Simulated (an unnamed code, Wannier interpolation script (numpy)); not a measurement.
# FeCo: cost and accuracy of the Hall conductivities, part 2 of 2

Aim: repeat the whole chain for FeCo with tighter settings, and see what each step buys.

unnamed code; PBE, plane waves, spinors with spin–orbit coupling; Wannier interpolation.

So far. Step 5 (Self-consistent run, the unnamed code): The run ends ferromagnetic, in the typed pattern. Step 5 (Self-consistent run, the unnamed code): Against the run before, the free energy moves by -683 meV an atom.

## Step 7: Berry-phase sums

Level of this step: Wannier interpolation of PBE plane-wave DFT on spinors with spin-orbit coupling, norm-conserving fully relativistic potentials; rigid bands, intrinsic parts; majority spin along the axis (Wannier interpolation script (numpy)).

The script again builds its own model from the overlaps and sums it.

berry.in

```
seed = w
model = projections
fermi_energy = 18.41393
temperature = 100
threads = 2
electrons = 17
moments = 0.000 -0.000 2.747  -0.000 -0.000 1.787
meshes = 15 15 15  35 35 35  55 55 55
reduce_mesh = true
outer_window = 9.17 66.16
frozen_window = 9.17 21.41
subspace_iterations = 15
spread_steps = 150
start = atomic
l_leaves_out = 2 5  # p shells of the metals
broadening = 0.05
plane = -0.0 -0.5 -0.5  0 1 0  0 0 1
plane_points = 61
node_window = 0.2
node_mesh = 14
tight_binding_limit = true
bands_file = bands.tsv
path = 0 0 0  0 0.5 0  0.5 0.5 0  0 0 0  0.5 0.5 0.5  0 0.5 0
check_window = 1.5
```

On the command line:

```
$ python berry.py berry.in
```

Numbers of over 12 decimals in the logs are rounded to 6 here.

What it wrote:

```text
Wannier interpolation of Berry-phase quantities

 bands 88, functions 36, k-points 125 (5 5 5), neighbours 6
 states in the outer window: 64 to 71; frozen: 20 to 24
 subspace: Omega_I = 20.1129 A^2 after 15 iterations; least singular value of the projections 7.36e-02; spread descent 47 steps; share on the trial orbitals 0.9892
 total spread 32.7266 A^2
   n      centre (A)                     spread (A^2)
   1    1.4285    1.4285    1.4285     1.3127
   2    1.4285    1.4285    1.4285     1.3121
   3    1.4285    1.4285    1.4285     1.4903
   4    1.4285    1.4285    1.4285     1.5492
   5    1.4285    1.4285    1.4285     1.4904
   6    1.4285    1.4285    1.4285     1.5493
[...]
sums are averaged over 16 operations of the point group (8 with time reversal)
 Fermi level of the model for 17 electrons at 100 K: 18.4240 eV (+10 meV from the typed one)

 bands on the path within 1.5 eV of the Fermi level: miss against the run's own, r.m.s. 5.4 meV, largest 39 meV (1187 levels)
 model ready after 18 s

 anomalous Hall conductivity at the Fermi level (S/cm)
   mesh            T = 0: yz          zx          xy    |  T: yz          zx          xy       seconds   points summed
   15   15   15          0.0         0.0      -253.5  |         0.0         0.0      -247.6       5.4      3375
   35   35   35          0.0         0.0      -469.2  |         0.0         0.0      -256.4       7.4      5000
   55   55   55          0.0         0.0      -261.2  |         0.0         0.0      -278.8      22.8     15750
 mesh 15 15 15: spin Hall z:xy x:yz y:zx      28.3    1186.6     688.8; orbital    2070.2    1933.1    1915.7; Nernst   0.000   0.000   0.456
 mesh 35 35 35: spin Hall z:xy x:yz y:zx     -22.4     520.8     648.6; orbital    2057.9    2024.1    1982.2; Nernst   0.000   0.000  -0.621
 mesh 55 55 55: spin Hall z:xy x:yz y:zx      -8.4     472.6     559.5; orbital    2044.1    2002.9    1959.7; Nernst   0.000   0.000  -0.208
 without the off-diagonal position elements, mesh 35 35 35, at T:         0.0         0.0      -252.2
 largest part removed by the averaging on the shifted mesh 15 15 15 (noise of model and mesh): ahc 14, shc 307, ohc 66

 at the Fermi level, T = 100 K: states below 16.998, density of states 1.257 /eV a cell
 anomalous Nernst conductivity yz zx xy (A/(m K)):     0.000     0.000    -0.208
 plasma energies xx yy zz (eV):    6.422    6.422    6.414
 spin moment of the model (muB):    0.000    0.000    4.627
 orbital moment about the atoms (muB):   0.0000   0.0000   0.1388
 spin Hall conductivity ((hbar/e) S/cm); rows current, columns field
   x         0.0        0.0        0.0
             0.0        0.0      472.6
             0.0     -559.5        0.0
   y         0.0        0.0     -472.6
             0.0        0.0        0.0
           559.5        0.0        0.0
   z         0.0       -8.4        0.0
             8.4        0.0        0.0
             0.0        0.0        0.0
 orbital (atom-centred) Hall conductivity ((hbar/e) S/cm); rows current, columns field
   x         0.0        0.0        0.0
             0.0        0.0     2002.9
             0.0    -1959.7        0.0
   y         0.0        0.0    -2002.9
             0.0        0.0        0.0
          1959.7        0.0        0.0
   z         0.0     2044.1        0.0
         -2044.1        0.0        0.0
             0.0        0.0        0.0
[...]
curvature map on 61 x 61 points: largest |Omega| x y z (A^2)        0.0       70.6       43.1

 touching points of neighbouring bands within 0.2 eV: 5 found (5 s; the search isn't exhaustive)
    k (fractional)              lower band  E-EF (eV)  Chern number
   0.3807  -0.0111   0.0000       19      -0.044 line or unresolved
  -0.0111   0.3807   0.0000       19      -0.044 line or unresolved
   0.0000   0.0000   0.4431       20      -0.188 line or unresolved
  -0.0133   0.3697   0.0000       19      -0.003 line or unresolved
   0.3697  -0.0133   0.0000       19      -0.003 line or unresolved

 done after 72 s
```

Elapsed: 73 s, on 2 threads of Arm Neoverse V1, shared host; peak memory 0.58 GiB; 1.9 min of CPU time.

The model follows the run's bands within 1.5 eV of the Fermi energy to 5.4 meV r.m.s. and 39 meV at worst, inside the 50 and 400 meV that were set as limits.

On the meshes from coarse to fine the Hall conductivity along the spin axis at 100 K reads -248, -256 and -279 S/cm. The last step changes it by about 8 %.

On the meshes from coarse to fine the spin Hall component z:xy at 100 K reads 28, -22 and -8 (hbar/e) S/cm. The value is small, and the last step changes it by about 14.

## Step 8: The state with spin–orbit coupling, the unnamed code

The chain is run anew with the cutoff, the self-consistent mesh, the Wannier mesh and the top of the frozen window raised together, so their effects aren't told apart.

Starting order: parallel moments, majority spin along (0.00, 0.00, 1.00).

input.yaml

```yaml
crystal:
  lattice:
    - [2.857, 0.0, 0.0]
    - [0.0, 2.857, 0.0]
    - [0.0, 0.0, 2.857]
  atoms:
    - { symbol: Fe, position: [0.5, 0.5, 0.5], spin: 2.8, spin_axis: [0.0, 0.0, 1.0] }
    - { symbol: Co, position: [0.0, 0.0, 0.0], spin: 2.0, spin_axis: [0.0, 0.0, 1.0] }
kpoints:
  mp_grid: { grid: [9, 9, 9] }
  band_path:
    path:
      - [0.0, 0.0, 0.0]
      - [0.0, 0.5, 0.0]
      - [0.5, 0.5, 0.0]
      - [0.0, 0.0, 0.0]
      - [0.5, 0.5, 0.5]
      - [0.0, 0.5, 0.0]
    npoints: 15
scf:
  occupations: { method: fermi_dirac, width: 0.05 }
  n_extra_bands: 21
  max_iter: 120
hamiltonian:
  xc: pbe
  pseudopotentials: { kind: nc_fr }
magnetization:
  noncollinear: true
  spin_orbit: true
basis:
  ecutwfc: 1310.0
output:
  write_bands: true
  eigenvalues: true
checkpoint:
  write: ck
```

On the command line:

```
$ dft run input.yaml --threads 2 --pin off --max-ram 5120MiB --backend cpu --events-out ev --progress --plain --runs-dir out
```

What it wrote:

```text
[...]
Crystal: 2 atoms, lattice volume = 23.320 Å³
Basis set: ecut = 1310 eV, 2517 PW (Γ)
Bands: 54, of which v1, the nominal top of the filled ones, is band 33 counted from 1 (32 counted from 0)
Symmetry: 8 space group operations + 8 with time reversal
[...]
k-points: 75 of 729 (time reversal used)
Projection manifold: j_resolved (fully-relativistic pseudo-atomic orbitals)
[...]
k-point 0: bands = [... 29 lower, 17.2838, 17.2859, 17.3320, 17.3654, 19.2417, 19.2426, 19.9185, 19.9572, ... 17 higher]
  k-point 1: bands = [... 29 lower, 17.2170, 17.2446, 17.2916, 17.3260, 19.1114, 19.2900, 19.6684, 19.7440, ... 17 higher]
  k-point 2: bands = [... 29 lower, 17.0617, 17.1913, 17.2578, 17.5038, 18.7332, 19.1071, 19.1818, 19.4101, ... 17 higher]
  k-point 74: bands = [... 29 lower, 16.3797, 16.4055, 16.4163, 19.0218, 19.0233, 19.9415, 19.9431, 23.3728, ... 17 higher]
[key lines of the parts left out:]
SCF converged after 15 iterations
Magnetization: |M| = 4.6063 μB,  M = (+0.0000, -0.0000, +4.6063) μB
Free energy (F): -7574.206565 eV
Fermi energy:    18.401184 eV
```

The job ended after 1.8 min (2 threads; peak memory 0.85 GiB; 3.6 min of CPU time).

This step gave:

| Item | Value |
| --- | --- |
| Fermi energy | 18.40 eV |
| magnetization | 4.606 μB |

The run ends ferromagnetic, in the typed pattern.

Against the run before, the free energy moves by -83 meV an atom.

## Step 9: Wannier functions

The Wannier step is made anew for this run.

Trial orbitals: Fe 4s, Fe 4p, Fe 3d, Co 4s, Co 4p and Co 3d (36 spinor functions). The windows are counted from the Fermi energy of the run before: outer to 48.0 eV above it, frozen to 4.0 eV.

input.yaml, the sections that differ from step 8:

```yaml
kpoints:
  mp_grid: { grid: [9, 9, 9] }
checkpoint:
  read: ck
  post_process_only: true
output:
  wannier:
    kmesh: [6, 6, 6]
    projections:
      - { species: Fe, l: s, shell: 4 }
      - { species: Fe, l: p, shell: 4 }
      - { species: Fe, l: d, shell: 3 }
      - { species: Co, l: s, shell: 4 }
      - { species: Co, l: p, shell: 4 }
      - { species: Co, l: d, shell: 3 }
    seedname: w
    disentanglement:
      window: [9.16, 66.4]
      frozen_window: [9.16, 22.4]
      conv_tol: 1.0e-07
      mix: 1.0
    minimise: true
    conv_tol: 1.0e-05
    max_iter: 1500
    write_tb: true
    ahc: { kmesh: [18, 18, 18], sigma_tolerance_s_per_cm: 25.0 }
# crystal, scf, hamiltonian, magnetization, basis: as in step 8
```

What it wrote:

```text
Fe: the file doesn't list 4p, so it is added from the neutral free atom
Co: the file doesn't list 4p, so it is added from the neutral free atom
[...]
Crystal: 2 atoms, lattice volume = 23.320 Å³
Basis set: ecut = 1310 eV, 2517 PW (Γ)
Bands: 54, of which v1, the nominal top of the filled ones, is band 33 counted from 1 (32 counted from 0)
Symmetry: 8 space group operations + 8 with time reversal
[...]
k-point 0: bands = [... 29 lower, 17.2838, 17.2859, 17.3320, 17.3654, 19.2417, 19.2426, 19.9185, 19.9572, ... 17 higher]
  k-point 1: bands = [... 29 lower, 17.2170, 17.2446, 17.2916, 17.3260, 19.1114, 19.2900, 19.6684, 19.7440, ... 17 higher]
  k-point 2: bands = [... 29 lower, 17.0617, 17.1913, 17.2578, 17.5038, 18.7332, 19.1071, 19.1818, 19.4101, ... 17 higher]
  k-point 74: bands = [... 29 lower, 16.3797, 16.4055, 16.4163, 19.0218, 19.0233, 19.9415, 19.9431, 23.3728, ... 17 higher]
[...]
[key lines of the parts left out:]
Magnetization: |M| = 4.6063 μB,  M = (+0.0000, -0.0000, +4.6063) μB
Free energy (F): -7574.206565 eV
Fermi energy:    18.401184 eV
```

The job ended after 6.7 min (2 threads; peak memory 2.9 GiB).

Read from the output:

- gauge-invariant spread: 20.68 Å²
- total spread: 25.64 Å²
- line searches of the spread: 36
- subspace iterations: 56
- mean miss of frozen states between mesh points: 0.003386 eV

The run warns that some states missed the solver's threshold; the test on the path below shows whether that reached the model.

## Step 10: Interpolation on dense meshes

The script again builds its own model from the overlaps and sums it.

berry.in

```
seed = w
model = projections
fermi_energy = 18.40118
temperature = 100
threads = 2
electrons = 17
moments = -0.000 0.000 2.775  0.000 -0.000 1.807
meshes = 18 18 18  36 36 36  54 54 54
reduce_mesh = true
outer_window = 9.16 66.24
frozen_window = 9.16 22.40
subspace_iterations = 15
spread_steps = 150
start = atomic
l_leaves_out = 2 5  # p shells of the metals
broadening = 0.2
plane = -0.5 -0.5 -0.0  1 0 0  0 1 0
plane_points = 61
node_window = 0.2
node_mesh = 14
tight_binding_limit = true
bands_file = bands.tsv
path = 0 0 0  0 0.5 0  0.5 0.5 0  0 0 0  0.5 0.5 0.5  0 0.5 0
check_window = 1.5
```

On the command line:

```
$ python berry.py berry.in
```

What it wrote:

```text
Wannier interpolation of Berry-phase quantities

 bands 93, functions 36, k-points 216 (6 6 6), neighbours 6
 states in the outer window: 61 to 76; frozen: 20 to 24
 subspace: Omega_I = 20.6876 A^2 after 15 iterations; least singular value of the projections 7.09e-02; spread descent 19 steps; share on the trial orbitals 0.9913
 total spread 33.7646 A^2
   n      centre (A)                     spread (A^2)
   1    1.4285    1.4285    1.4285     1.4029
   2    1.4285    1.4285    1.4285     1.4462
   3    1.4285    1.4285    1.4285     1.5575
   4    1.4285    1.4285    1.4285     1.6246
   5    1.4285    1.4285    1.4285     1.5575
   6    1.4285    1.4285    1.4285     1.6245
[...]
sums are averaged over 16 operations of the point group (8 with time reversal)
 Fermi level of the model for 17 electrons at 100 K: 18.4221 eV (+21 meV from the typed one)

 bands on the path within 1.5 eV of the Fermi level: miss against the run's own, r.m.s. 2.6 meV, largest 33 meV (1191 levels)
 model ready after 25 s

 anomalous Hall conductivity at the Fermi level (S/cm)
   mesh            T = 0: yz          zx          xy    |  T: yz          zx          xy       seconds   points summed
   18   18   18          0.0         0.0      -272.1  |         0.0         0.0      -280.5       9.0      5832
   36   36   36          0.0         0.0      -244.3  |         0.0         0.0      -238.9      12.8      8640
   54   54   54          0.0         0.0      -269.4  |         0.0         0.0      -211.0      24.1     16200
 mesh 18 18 18: spin Hall z:xy x:yz y:zx     -25.8     392.4     637.0; orbital    2035.2    1996.9    1985.2; Nernst   0.000   0.000  -0.622
 mesh 36 36 36: spin Hall z:xy x:yz y:zx     -14.8     526.3     665.4; orbital    2034.4    2005.1    1984.0; Nernst   0.000   0.000   0.146
 mesh 54 54 54: spin Hall z:xy x:yz y:zx      -9.8     616.9     802.8; orbital    2041.8    2012.8    1980.8; Nernst   0.000   0.000  -0.121
 without the off-diagonal position elements, mesh 36 36 36, at T:         0.0         0.0      -235.3
 largest part removed by the averaging on the shifted mesh 18 18 18 (noise of model and mesh): ahc 25, shc 272, ohc 89

 at the Fermi level, T = 100 K: states below 17.004, density of states 1.330 /eV a cell
 anomalous Nernst conductivity yz zx xy (A/(m K)):     0.000     0.000    -0.121
 plasma energies xx yy zz (eV):    6.381    6.381    6.420
 spin moment of the model (muB):    0.000    0.000    4.633
 orbital moment about the atoms (muB):   0.0000   0.0000   0.1393
 spin Hall conductivity ((hbar/e) S/cm); rows current, columns field
   x         0.0        0.0        0.0
             0.0        0.0      616.9
             0.0     -802.8        0.0
   y         0.0        0.0     -616.9
             0.0        0.0        0.0
           802.8        0.0        0.0
   z         0.0       -9.8        0.0
             9.8        0.0        0.0
             0.0        0.0        0.0
 orbital (atom-centred) Hall conductivity ((hbar/e) S/cm); rows current, columns field
   x         0.0        0.0        0.0
             0.0        0.0     2012.8
             0.0    -1980.8        0.0
   y         0.0        0.0    -2012.8
             0.0        0.0        0.0
          1980.8        0.0        0.0
   z         0.0     2041.8        0.0
         -2041.8        0.0        0.0
             0.0        0.0        0.0
[...]
curvature map on 61 x 61 points: largest |Omega| x y z (A^2)        0.0        0.0        3.4

 touching points of neighbouring bands within 0.2 eV: 11 found (8 s; the search isn't exhaustive)
    k (fractional)              lower band  E-EF (eV)  Chern number
   0.3807  -0.0113   0.0000       19      -0.045 line or unresolved
  -0.0113   0.3807   0.0000       19      -0.045 line or unresolved
  -0.0166  -0.3600   0.0000       19       0.034 line or unresolved
  -0.3600  -0.0166   0.0000       19       0.034 line or unresolved
   0.1019   0.4394   0.0000       19      -0.107 line or unresolved
   0.4394   0.1019   0.0000       19      -0.107 line or unresolved
  -0.0540   0.4378   0.0000       19      -0.180 line or unresolved
   0.4378  -0.0540   0.0000       19      -0.180 line or unresolved
   0.0000   0.0000   0.4395       20      -0.183 line or unresolved
  -0.0133   0.3699   0.0000       19      -0.005 line or unresolved
   0.3699  -0.0133   0.0000       19      -0.005 line or unresolved

 done after 96 s
```

Elapsed: 97 s, on 2 threads; peak memory 0.87 GiB; 2.6 min of CPU time.

Counting electrons on the dense mesh moves the Fermi energy by +21 meV from the typed one; the mesh and smearing of the self-consistent run and the miss of the model all enter. All sums of the script use the moved value.

The model follows the run's bands within 1.5 eV of the Fermi energy to 2.6 meV r.m.s. and 33 meV at worst, inside the 50 and 400 meV that were set as limits.

On the meshes from coarse to fine the Hall conductivity along the spin axis at 100 K reads -281, -239 and -211 S/cm. The last step changes it by about 13 %, so the sum is not converged.

On the meshes from coarse to fine the spin Hall component z:xy at 100 K reads -26, -15 and -10 (hbar/e) S/cm. The value is small, and the last step changes it by about 5.

## Step 11: Trends

```tsv
run	Hall conductivity along the spin axis (S/cm)	spin Hall conductivity ((hbar/e) S/cm)	miss along the path near the Fermi energy, r.m.s. (eV)	core-minutes
910 eV, SCF 6×6×6, Wannier 4×4×4	-83	-67	0.0211	8.1
1040 eV, SCF 7×7×7, Wannier 5×5×5	-279	-8	0.00536	11
1310 eV, SCF 9×9×9, Wannier 6×6×6	-211	-10	0.00256	20
```

The runs together. The anomalous Hall conductivity by shift of the Fermi energy, zero at the neutral filling:

```tsv
shift of the Fermi energy (eV)	910 eV, SCF 6×6×6, Wannier 4×4×4 (S/cm)	1040 eV, SCF 7×7×7, Wannier 5×5×5 (S/cm)	1310 eV, SCF 9×9×9, Wannier 6×6×6 (S/cm)
-1.50	684	781	1150
-1.40	-397	-28.6	11.2
-1.30	-550	-158	-73.7
-1.20	-468	-128	-663
-1.10	-446	-697	-225
-1.00	-369	-402	321
-0.90	-225	-183	88.8
-0.80	-145	-9.9	-181
-0.65	-86.3	79.8	-89.8
-0.55	-92	-116	-110
-0.45	-86.3	-133	-94.5
-0.35	17.5	-109	-76.6
-0.25	52.4	-191	-180
-0.15	-16.5	-215	-217
-0.05	-148	-227	-304
0.00	-83.5	-279	-211
0.05	-40.9	-323	-226
0.15	44.3	-168	-406
0.25	31	-15.5	69.1
0.35	58.7	-544	-314
0.45	-364	-723	-951
0.55	-1582	-712	-538
0.65	-687	-440	-232
0.80	519	685	320
0.90	694	789	632
1.00	2225	-638	1678
1.10	745	-50.4	287
1.20	327	521	310
1.30	380	81.2	-67.3
1.40	-206	-109	242
1.50	-1017	-190	-101
```

## Step 12: Results

| Property | Result |
| --- | --- |
| Hall conductivity along the spin axis, 910 eV, SCF 6×6×6, Wannier 4×4×4 | -83 S/cm, in doubt |
| Hall conductivity along the spin axis, 1040 eV, SCF 7×7×7, Wannier 5×5×5 | -279 S/cm, in doubt |
| Hall conductivity along the spin axis, 1310 eV, SCF 9×9×9, Wannier 6×6×6 | -211 S/cm, in doubt |

What this shows: From the first to the last of the runs compared the Hall conductivity along the spin axis goes from -83 to -211 S/cm, at 2.5 times the cost; the last two still differ by 68, so even the tightest is not shown to be converged. In doubt for 910 eV, SCF 6×6×6, Wannier 4×4×4: the Hall value (not converged in the mesh) and the spin Hall value (not converged in the mesh; on the coarsest mesh the averaging over the point group removed a part that isn't small against it). In doubt for 1040 eV, SCF 7×7×7, Wannier 5×5×5: the Hall value (on a common mesh another Wannier model of this state gives 667 against -256 for one component) and the spin Hall value (the coarsest mesh lies far off, so two meshes alone agree; on the coarsest mesh the averaging over the point group removed a part that isn't small against it). In doubt for 1310 eV, SCF 9×9×9, Wannier 6×6×6: the Hall value (not converged in the mesh) and the spin Hall value (on the coarsest mesh the averaging over the point group removed a part that isn't small against it). The spin Hall value goes -67? → -8? → -10? (? marks a value in doubt). The net moment goes 4.79 → 4.55 → 4.61 μB, and the miss along the path 21 → 5.4 → 2.6 meV. Only the intrinsic part is computed; wherever there are carriers, scattering adds side-jump and skew parts of either sign. The typed magnetic state was kept; it was not shown to be the lowest, and a real sample may order otherwise.

[Logs and program files are shortened in this print: banners, set-up blocks, solver, clock and traceback lines can be left out without a mark of their own.]

[Logs are printed without paths, hosts, clocks, repeated set-up lines and the standing remarks that a program may print on its own settings, such as how far it seeks lower states.]

[Hosts, paths, dates, database ids (printed as entryN), source tags and the programs' standing remarks are cut or masked in the printed files.]

[Where a cell is said to come from a database of computed structures, the database is the Materials Project.]

[Lattice constants of own cells that a recipe calls measured were typed without a cited source.]
